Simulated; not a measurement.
**Charge state +1 of Na_i (void) in ZnS (F-43m)**

One charge state (+1) of a interstitial in ZnS (F-43m), run in a cell of 54 host atoms with 1 Na put in.

Main program and level: unnamed code; plane-wave PAW DFT, r2SCAN; relaxation and single points of a defect supercell at fixed charge in a uniform background.

**1. Starting point**

The cell holds 55 atoms: 27 Zn, 27 S and 1 Na. Cell: a = 11.435 Å, b = 11.435 Å, c = 11.435 Å, α = 60.0°, β = 60.0°, γ = 60.0°. It derives from ZnS (space group F-43m). Nearest the centre at fractional (0.083, 0.750, 0.750): Na55 at 0.00 Å, Zn17 at 2.33 Å, Zn13 at 2.33 Å, Zn5 at 2.33 Å, Zn35 at 2.33 Å, S52 at 2.70 Å, S48 at 2.70 Å, S54 at 2.70 Å. The cell carries charge +1.

Screening for the image-charge correction: ε∞ = 6.09, ε0 = 9.21, computed on the host (DFPT, PBEsol, on the r2SCAN cell), and a cell off the functional's own equilibrium shifts the ionic part.

The cell's shortest repeat is 11.4 Å.

**2. Geometry, r2SCAN**

Random displacements of about 0.05 Å break the site symmetry at the start, so that the relaxation can reach a distorted minimum if there is one. Forces are taken at one point at (¼, ¼, ¼). The cell holds 1 electron fewer than the neutral one, with a uniform background that keeps it neutral on the whole.

File qp1.relax/input.yaml:

```yaml
crystal:
  lattice:
    - [0.0, 8.08548368, 8.08548368]
    - [8.08548368, 0.0, 8.08548368]
    - [8.08548368, 8.08548368, 0.0]
  atoms:
    - { symbol: Zn, position: [0.0, 0.0, 0.0] }
    - { symbol: S, position: [0.25, 0.25, 0.25] }
    - { symbol: Zn, position: [0.0, 0.0, 0.33333333] }
    - { symbol: S, position: [0.25, 0.25, 0.58333333] }
    - { symbol: Zn, position: [0.0, 0.0, 0.66666667] }
    - { symbol: S, position: [0.25, 0.25, 0.91666667] }
    - { symbol: Zn, position: [0.0, 0.33333333, 0.0] }
    - { symbol: S, position: [0.25, 0.58333333, 0.25] }
    - { symbol: Zn, position: [0.0, 0.33333333, 0.33333333] }
    - { symbol: S, position: [0.25, 0.58333333, 0.58333333] }
    - { symbol: Zn, position: [0.0, 0.33333333, 0.66666667] }
    - { symbol: S, position: [0.25, 0.58333333, 0.91666667] }
    - { symbol: Zn, position: [0.0, 0.66666667, 0.0] }
    - { symbol: S, position: [0.25, 0.91666667, 0.25] }
    - { symbol: Zn, position: [0.0, 0.66666667, 0.33333333] }
    - { symbol: S, position: [0.25, 0.91666667, 0.58333333] }
    - { symbol: Zn, position: [0.0, 0.66666667, 0.66666667] }
    - { symbol: S, position: [0.25, 0.91666667, 0.91666667] }
    - { symbol: Zn, position: [0.33333333, 0.0, 0.0] }
    - { symbol: S, position: [0.58333333, 0.25, 0.25] }
    - { symbol: Zn, position: [0.33333333, 0.0, 0.33333333] }
    - { symbol: S, position: [0.58333333, 0.25, 0.58333333] }
    - { symbol: Zn, position: [0.33333333, 0.0, 0.66666667] }
    - { symbol: S, position: [0.58333333, 0.25, 0.91666667] }
    - { symbol: Zn, position: [0.33333333, 0.33333333, 0.0] }
    - { symbol: S, position: [0.58333333, 0.58333333, 0.25] }
    - { symbol: Zn, position: [0.33333333, 0.33333333, 0.33333333] }
    - { symbol: S, position: [0.58333333, 0.58333333, 0.58333333] }
    - { symbol: Zn, position: [0.33333333, 0.33333333, 0.66666667] }
    - { symbol: S, position: [0.58333333, 0.58333333, 0.91666667] }
    - { symbol: Zn, position: [0.33333333, 0.66666667, 0.0] }
    - { symbol: S, position: [0.58333333, 0.91666667, 0.25] }
    - { symbol: Zn, position: [0.33333333, 0.66666667, 0.33333333] }
    - { symbol: S, position: [0.58333333, 0.91666667, 0.58333333] }
    - { symbol: Zn, position: [0.33333333, 0.66666667, 0.66666667] }
    - { symbol: S, position: [0.58333333, 0.91666667, 0.91666667] }
    - { symbol: Zn, position: [0.66666667, 0.0, 0.0] }
    - { symbol: S, position: [0.91666667, 0.25, 0.25] }
    - { symbol: Zn, position: [0.66666667, 0.0, 0.33333333] }
    - { symbol: S, position: [0.91666667, 0.25, 0.58333333] }
    - { symbol: Zn, position: [0.66666667, 0.0, 0.66666667] }
    - { symbol: S, position: [0.91666667, 0.25, 0.91666667] }
    - { symbol: Zn, position: [0.66666667, 0.33333333, 0.0] }
    - { symbol: S, position: [0.91666667, 0.58333333, 0.25] }
    - { symbol: Zn, position: [0.66666667, 0.33333333, 0.33333333] }
    - { symbol: S, position: [0.91666667, 0.58333333, 0.58333333] }
    - { symbol: Zn, position: [0.66666667, 0.33333333, 0.66666667] }
    - { symbol: S, position: [0.91666667, 0.58333333, 0.91666667] }
    - { symbol: Zn, position: [0.66666667, 0.66666667, 0.0] }
    - { symbol: S, position: [0.91666667, 0.91666667, 0.25] }
    - { symbol: Zn, position: [0.66666667, 0.66666667, 0.33333333] }
    - { symbol: S, position: [0.91666667, 0.91666667, 0.58333333] }
    - { symbol: Zn, position: [0.66666667, 0.66666667, 0.66666667] }
    - { symbol: S, position: [0.91666667, 0.91666667, 0.91666667] }
    - { symbol: Na, position: [0.083333, 0.75, 0.75] }
  host:
    repeats: [3, 3, 3]
    atoms:
      - { symbol: Zn, position: [0.0, 0.0, 0.0] }
      - { symbol: S, position: [0.75, 0.75, 0.75] }
total_charge: 1
basis:
  ecutwfc: 500
  xc_grid: 2
hamiltonian:
  xc: r2scan
  pseudopotentials: { kind: paw, paw: { folder: soft_1 } }
kpoints:
  mp_grid: { grid: [1, 1, 1], shift: [0.25, 0.25, 0.25] }
scf:
  occupations: { method: fixed }
  max_iter: 60
output:
  forces: true
  charged_corrections:
    epsilon: 6.09
    static_epsilon: 9.21
    defect_position: [0.083333, 0.75, 0.75]
relax:
  f_tol: 0.02
  max_steps: 80
  random_displacement: { amplitude: 0.05, seed: 7874 }
checkpoint:
  write: "../qp1.relax.run"
  compress: false
  write_wavefunctions: true
  write_every: 100000
```

Started as:

```console
> dft run input.yaml --threads 4 --pin off --max-ram 15073MiB --backend cpu --events-out ev --progress --plain --runs-dir out
```

Numbers of over 12 decimals in the logs are rounded to 6 here.

Output:

```text
[... repeated set-up lines and file paths are left out, and long positions are rounded to six places ...]
Engine: dft, x86_64-unknown-linux-gnu
Pseudopotentials: kind: paw
Pseudopotential: Zn, paw, valence charge 12, recommended cutoff 500 eV (meta_gga), soft_1/Zn.paw
Pseudopotential: S, paw, valence charge 6, recommended cutoff 500 eV (meta_gga), soft_1/S.paw
Pseudopotential: Na, paw, valence charge 9, recommended cutoff 500 eV (meta_gga), soft_1/Na.paw
Functional definition: r2SCAN
  parameter k0 = 0.174
  parameter k1 = 0.065
  parameter a1 = 4.9479
  exchange = r2scan_x(k0 = k0, k1 = k1, a1 = a1)
  correlation = r2scan_c
Crystal: 55 atoms, lattice volume = 1057.178 Å³
Basis set: ecut = 500 eV, 26813 PW (Γ), exchange–correlation on 180×180×180 points (8 copies of the dense FFT grid, shifted against one another)
Bands: 302, of which v1, the nominal top of the filled ones, is band 247 counted from 1 (246 counted from 0)
Symmetry: 1 space group operations
k-points: 1
Non-local potential: Zn, projectors of the file, l = 0: 2, l = 1: 2, l = 2: 3, l = 3: 1
Non-local potential: S, projectors of the file, l = 0: 2, l = 1: 2, l = 2: 1
Non-local potential: Na, projectors of the file, l = 0: 3, l = 1: 2, l = 2: 1
PAW form: soft (Blöchl's): semilocal exchange-correlation on the pseudo side does not see the compensation charge
PAW frozen core: Zn, regenerated for the run's functional (the file was generated under x = pbe(κ = 0.804, μ = 0.219515), c = pbe(β = 0.066725))
PAW frozen core: S, regenerated for the run's functional (the file was generated under x = pbe(κ = 0.804, μ = 0.219515), c = pbe(β = 0.066725))
PAW frozen core: Na, regenerated for the run's functional (the file was generated under x = pbe(κ = 0.804, μ = 0.219515), c = pbe(β = 0.066725))
PAW one-centre angular grid: Zn, 590 points (default); XC on 160 Gauss nodes
PAW one-centre angular grid: S, 302 points (default); XC on 160 Gauss nodes
PAW one-centre angular grid: Na, 302 points (default); XC on 317 of its mesh's 2451 points in the sphere
Initial density: superposition of atomic densities (chi_scale 0.1, normalization cell, long waves kept (reshape's long-wave potential 0.17 eV rms))
Initial wavefunctions: pseudopotential atomic-orbital guess
Functional: x = r2scan, c = r2scan; τ floored in thin density (d = 2e-4 eV/Å³)
SCF iter   1: F=—  HF=-115798.946212 eV  |F-HF|=—  |Δ(HF+E_count)|=         —  Δρ=6.18e-2  dr2=2.52e1  dr2_τ=4.22e-1  ethr=3.10e-3  ⟨swp⟩=5.0  Hψ=1104  notcnv=0  defer=49
preconditioner: auto → Resta (q_TF=auto, 2.403 Å⁻¹)  ε∞=5.3  [insulator: Δε(μ)=3.042 eV  Ē_g=12.106 eV  n_scr=258 (ndim 8)  ℏωp=25.2 eV  f_vac=0.000  ε∞_Penn≈5.3]
SCF iter   2: F=—  HF=-115794.816546 eV  |F-HF|=—  |Δ(HF+E_count)|=    4.13e0  Δρ=1.94e-2  dr2=4.31e0  dr2_τ=6.35e-2  ethr=3.10e-3  ⟨swp⟩=3.0  Hψ=583  notcnv=0  defer=53
SCF iter   3: F=—  HF=-115794.687644 eV  |F-HF|=—  |Δ(HF+E_count)|=   1.29e-1  Δρ=1.41e-2  dr2=1.61e0  dr2_τ=1.63e-2  ethr=8.72e-4  ⟨swp⟩=3.0  Hψ=591  notcnv=0  defer=49
SCF iter   4: F=—  HF=-115794.548786 eV  |F-HF|=—  |Δ(HF+E_count)|=   1.39e-1  Δρ=4.67e-3  dr2=1.61e-1  dr2_τ=1.81e-3  ethr=3.26e-4  ⟨swp⟩=3.0  Hψ=475  notcnv=0  defer=53
SCF iter   5: F=—  HF=-115794.575430 eV  |F-HF|=—  |Δ(HF+E_count)|=   2.66e-2  Δρ=1.23e-3  dr2=9.89e-3  dr2_τ=3.22e-4  ethr=3.26e-5  ⟨swp⟩=3.0  Hψ=549  notcnv=0  defer=53
SCF iter   6: F=—  HF=-115794.576627 eV  |F-HF|=—  |Δ(HF+E_count)|=   1.20e-3  Δρ=5.81e-4  dr2=2.11e-3  dr2_τ=2.83e-5  ethr=2.00e-6  ⟨swp⟩=2.0  Hψ=504  notcnv=0  defer=53
SCF iter   7: F=—  HF=-115794.577420 eV  |F-HF|=—  |Δ(HF+E_count)|=   7.93e-4  Δρ=4.06e-4  dr2=1.03e-3  dr2_τ=1.18e-5  ethr=4.26e-7  ⟨swp⟩=2.0  Hψ=473  notcnv=0  defer=53
SCF iter   8: F=—  HF=-115794.577066 eV  |F-HF|=—  |Δ(HF+E_count)|=   3.54e-4  Δρ=7.77e-5  dr2=3.71e-5  dr2_τ=1.01e-6  ethr=2.09e-7  ⟨swp⟩=2.0  Hψ=471  notcnv=0  defer=53
SCF iter   9: F=-115794.577105 eV  HF=-115794.577103 eV  |F-HF|=1.71e-6  |Δ(HF+E_count)|=   3.78e-5  Δρ=2.44e-5  dr2=3.06e-6  dr2_τ=9.40e-8  ethr=2.02e-9  ⟨swp⟩=5.0  Hψ=1202  notcnv=0
SCF 1 converged in 9 iterations: F = -115794.577105 eV  dr2 = 3.06e-6
  greatest PAW one-centre occupation: 1.002 electrons in one spin orbital (limit 2), on the Na atom at site 54 (counted from 0), in its partial waves of l = 0
relax step   1: F+E_penalty+E_count = -115794.57710508 eV  Δ(F+E_penalty+E_count) = +0.000e0 eV  max|allowed force component| = 1.638e0 eV/Å  Δτ_max = 0.0000 Å  (9 SCF iters, dr2 threshold 1.00e-5 eV, accepted)
[... the SCF cycles and remarks between the steps are left out from here to the last step ...]
relax step   2: F+E_penalty+E_count = -115795.55714580 eV  Δ(F+E_penalty+E_count) = -9.800e-1 eV  max|allowed force component| = 8.746e-1 eV/Å  Δτ_max = 0.1076 Å  (6 SCF iters, dr2 threshold 1.00e-4 eV, accepted)
relax step   3: F+E_penalty+E_count = -115795.96840877 eV  Δ(F+E_penalty+E_count) = -4.113e-1 eV  max|allowed force component| = 1.081e-1 eV/Å  Δτ_max = 0.1158 Å  (6 SCF iters, dr2 threshold 4.78e-5 eV, accepted)
relax step   4: F+E_penalty+E_count = -115795.97043127 eV  Δ(F+E_penalty+E_count) = -2.023e-3 eV  max|allowed force component| = 5.125e-2 eV/Å  Δτ_max = 0.0257 Å  (6 SCF iters, dr2 threshold 7.30e-7 eV, accepted)
relax step   5: F+E_penalty+E_count = -115795.97126923 eV  Δ(F+E_penalty+E_count) = -8.380e-4 eV  max|allowed force component| = 5.978e-2 eV/Å  Δτ_max = 0.0244 Å  (7 SCF iters, accepted)
relax step   6: F+E_penalty+E_count = -115795.97348038 eV  Δ(F+E_penalty+E_count) = -2.211e-3 eV  max|allowed force component| = 5.714e-3 eV/Å  Δτ_max = 0.0106 Å  (6 SCF iters, dr2 threshold 8.04e-7 eV, accepted)
iter 1 solved again at ethr=1.61e-11 eV; its pass at ethr=3.10e-3 eV (dr2=7.97e-8 eV) is discarded
SCF iter   1: F=—  HF=-115795.973480 eV  |F-HF|=—  |Δ(HF+E_count)|=         —  Δρ=2.09e-6  dr2=7.97e-8  dr2_τ=4.39e-9  ethr=1.61e-11  ⟨swp⟩=1.0  Hψ=770  notcnv=0  defer=46
SCF iter   2: F=-115795.973480 eV  HF=-115795.973480 eV  |F-HF|=2.31e-9  |Δ(HF+E_count)|=   3.90e-9  Δρ=1.28e-6  dr2=3.37e-8  dr2_τ=2.59e-10  ethr=1.61e-11  ⟨swp⟩=4.0  Hψ=816  notcnv=0
SCF 7 converged in 2 iterations: F = -115795.973480 eV  dr2 = 3.37e-8
relax step   7: F+E_penalty+E_count = -115795.97348039 eV  Δ(F+E_penalty+E_count) = -1.366e-8 eV  max|allowed force component| = 5.706e-3 eV/Å  Δτ_max = 0.0000 Å  (2 SCF iters, accepted)
NSCF: frozen V_eff on 1 k-points
the band table was solved once a step of the walk had ended and its energy, with any forces and stress, was formed, with the checks that follow a solve (1326 applications of the Hamiltonian). They found nothing against the state; [...]
iter 1 solved again at ethr=6.82e-12 eV; its pass at ethr=3.10e-3 eV (dr2=3.37e-8 eV) is discarded
SCF iter   1: F=—  HF=-115795.973480 eV  |F-HF|=—  |Δ(HF+E_count)|=         —  Δρ=1.28e-6  dr2=3.36e-8  dr2_τ=2.60e-10  ethr=6.82e-12  ⟨swp⟩=1.0  Hψ=841  notcnv=0
SCF iter   2: F=-115795.973480 eV  HF=-115795.973480 eV  |F-HF|=1.91e-9  |Δ(HF+E_count)|=   4.57e-9  Δρ=8.76e-7  dr2=1.64e-8  dr2_τ=1.27e-10  ethr=6.81e-12  ⟨swp⟩=3.0  Hψ=769  notcnv=0
SCF 8 converged in 2 iterations: F = -115795.973480 eV  dr2 = 1.64e-8
NSCF: frozen V_eff on 1 k-points
the band table was solved once a step of the walk had ended and its energy, with any forces and stress, was formed, with the checks that follow a solve (911 applications of the Hamiltonian). They found nothing against the state; [...]
SCF converged after 2 iterations
Free energy (F): -115795.973480 eV
Harris-Foulkes:  -115795.973480 eV  (|F-HF|=1.91e-9)
Internal energy: -115795.973480 eV  (E = F + TS)
E sigma→0 (E₀):  -115795.973480 eV
Fermi energy:    5.692305 eV
--- Per-component energies (eV) ---
  E_band       = -175.078955
  E_kinetic    = 6919.478164
  E_local      = -62534.986750  (includes V_loc(G=0)·N_el)
  E_nonlocal   = 23518.570519
  E_hartree    = 23869.219009
  E_xc         = -4188.038235
  E_vxc        = -3839.267925  (∫ρ·V_xc dr)
  E_paw        = -68698.327499  (= ΣΔE_a)
  E_vpaw       = -12164.843718  (= ΣTr[D̂ρ^β])
  E_aug_tail   = 0.001854  (compensation charges beyond the density's cutoff)
  E_vtau       = 187.530874  (kinetic-family band-sum trace: ∫τ·v_τ [+ j·A + Jᵃ·Aᵃ] dr)
  E_ewald      = -34673.969918
  E_core_change = -7.920624  (= ΣΔE_core)
  E_smearing   = -0.000000  (= −TS)
  E_closure    = 0.000000  (closes the sum)
  E_deformation_potential = 12.132248  (in the stress; not in F)
  Σ components = -115795.973480   (vs F -115795.973480, Δ=0.00e0)
--- Forces (eV/Å), atoms counted from 1 ---
  atom   1  Zn    -0.00026131    -0.00020392    -0.00026611
  atom   2  S      0.00000456     0.00158438    -0.00031179
  [... 2 atoms left out ...]
  atom   5  Zn     0.00104429    -0.00150969    -0.00019243
  [... 4 atoms left out ...]
  atom  10  S     -0.00085761     0.00001342    -0.00023854
  [... 2 atoms left out ...]
  atom  13  Zn    -0.00360511    -0.00281204     0.00374692
  [... 2 atoms left out ...]
  atom  16  S     -0.00067586    -0.00060219     0.00189561
  atom  17  Zn    -0.00397715    -0.00502479    -0.00528167
  [... 17 atoms left out ...]
  atom  35  Zn    -0.00218881     0.00336774     0.00230844
  [... 12 atoms left out ...]
  atom  48  S     -0.00068178    -0.00020741    -0.00125812
  [... 3 atoms left out ...]
  atom  52  S     -0.00068407    -0.00062524     0.00056432
  [... 1 atom left out ...]
  atom  54  S      0.00184538    -0.00050435     0.00032198
  atom  55  Na    -0.00062380    -0.00149737     0.00104966
  max |Σ_I F_I| component: 6.39e-4 eV/Å
--- Charged-cell corrections in eV (Makov–Payne, q = +1.000 e, ε = 9.210) ---
  F (periodic)     = -115795.973480  (uncorrected; the corrections below are reported, never added to it)
  E_corr1          = +0.221642  (monopole, q²α_M/2εL)
  F Makov-Payne    = -115795.751838  (F + E_corr1; no measured alignment; for a localised charge, not one spread in a band: unchecked)
  no potential alignment in this run, which stands beside a crystal: run the host's input off dft write-host-input, and read the two finished runs by dft place-levels (neither reads a slab, a wire or a sheet, whose cell leaves a vacuum)
--- Band table (eV) ---
  k-point 0: bands = ["-47.7345", "-18.2133", "-18.2100", "-18.2099", [... 294 left out ...] "13.0415", "13.0415", "13.0647", "13.1336"]
--- Relaxed structure (7 steps of the walk, 7 accepted, 0 SCFs on fresh bases) ---
  F+E_penalty+E_count = -115795.97348039 eV   max|allowed force component| = 5.706e-3 eV/Å
  atoms:
    - { symbol: Zn, position: [0.001055, 8.932990449226464e-5, 0.000319] }
    - { symbol: S, position: [0.251126, 0.249948, 0.250177] }
    [... 2 atoms left out ...]
    - { symbol: Zn, position: [-0.008149, 0.023810, 0.658435] }
    [... 4 atoms left out ...]
    - { symbol: S, position: [0.250419, 0.583531, 0.583769] }
    [... 2 atoms left out ...]
    - { symbol: Zn, position: [-0.008235, 0.658168, 0.024139] }
    [... 2 atoms left out ...]
    - { symbol: S, position: [0.250279, 0.916652, 0.583812] }
    - { symbol: Zn, position: [-0.007819, 0.658553, 0.658746] }
    [... 17 atoms left out ...]
    - { symbol: Zn, position: [0.357404, 0.658208, 0.658440] }
    [... 12 atoms left out ...]
    - { symbol: S, position: [0.917149, 0.583531, 0.917048] }
    [... 3 atoms left out ...]
    - { symbol: S, position: [0.917142, 0.916809, 0.583780] }
    [... 1 atom left out ...]
    - { symbol: S, position: [0.917176, 0.916635, 0.916913] }
    - { symbol: Na, position: [0.083638, 0.750021, 0.750364] }
```

Run time: 4.6 min. Hardware: 4 threads of Intel Xeon Platinum 8259CL at 2.50GHz (Skylake/Cascade Lake), shared host; peak memory 3 GiB.

Step by step:

| step | energy less that of the first step (eV) | largest force component (eV/Å) |
| --- | --- | --- |
| 1 | 0.0000 | 1.6382 |
| 2 | -0.9800 | 0.8746 |
| 3 | -1.3913 | 0.1081 |
| 4 | -1.3933 | 0.0513 |
| 5 | -1.3942 | 0.0598 |
| 6 | -1.3964 | 0.0057 |
| 7 | -1.3964 | 0.0057 |

The atoms that moved most (Å, from the sites as typed, ahead of the random displacement, the mean shift of all atoms taken out):

| atom | dx | dy | dz | length |
| --- | --- | --- | --- | --- |
| Zn17 | -0.131 | -0.131 | -0.131 | 0.227 |
| Zn13 | 0.125 | 0.125 | -0.137 | 0.223 |
| Zn5 | 0.124 | -0.137 | 0.125 | 0.223 |
| Zn35 | -0.137 | 0.124 | 0.124 | 0.222 |
| S46 | -0.063 | -0.063 | -0.063 | 0.109 |
| S28 | -0.056 | 0.065 | 0.064 | 0.107 |
| S44 | 0.064 | 0.064 | -0.056 | 0.107 |
| S40 | 0.065 | -0.056 | 0.064 | 0.107 |

The largest force component ends at 0.0057 eV/Å, within the tolerance of 0.02 eV/Å. The energy fell by 1.40 eV, counted from the randomly displaced start.

Neighbours of Na55 at the end:

| atom | distance (Å) |
| --- | --- |
| Zn35 | 2.556 |
| Zn13 | 2.556 |
| Zn5 | 2.556 |
| Zn17 | 2.563 |
| S48 | 2.692 |
| S52 | 2.693 |
| S10 | 2.693 |
| S54 | 2.694 |
| S12 | 2.694 |
| S16 | 2.695 |

(Part 1 of 2 ends here.)

[Logs are printed without paths, hosts, clocks, repeated set-up lines and the standing remarks that a program may print on its own settings, such as how far it seeks lower states.]

[Hosts, paths, dates, database ids (printed as entryN), source tags and the programs' standing remarks are cut or masked in the printed files.]

[A defect's name tells the site on which it was built; relaxed atoms can leave that site.]

[For some hosts the program warned that the k-mesh of the response run may be too coarse for force constants and the static dielectric constant; such warnings are not shown here.]
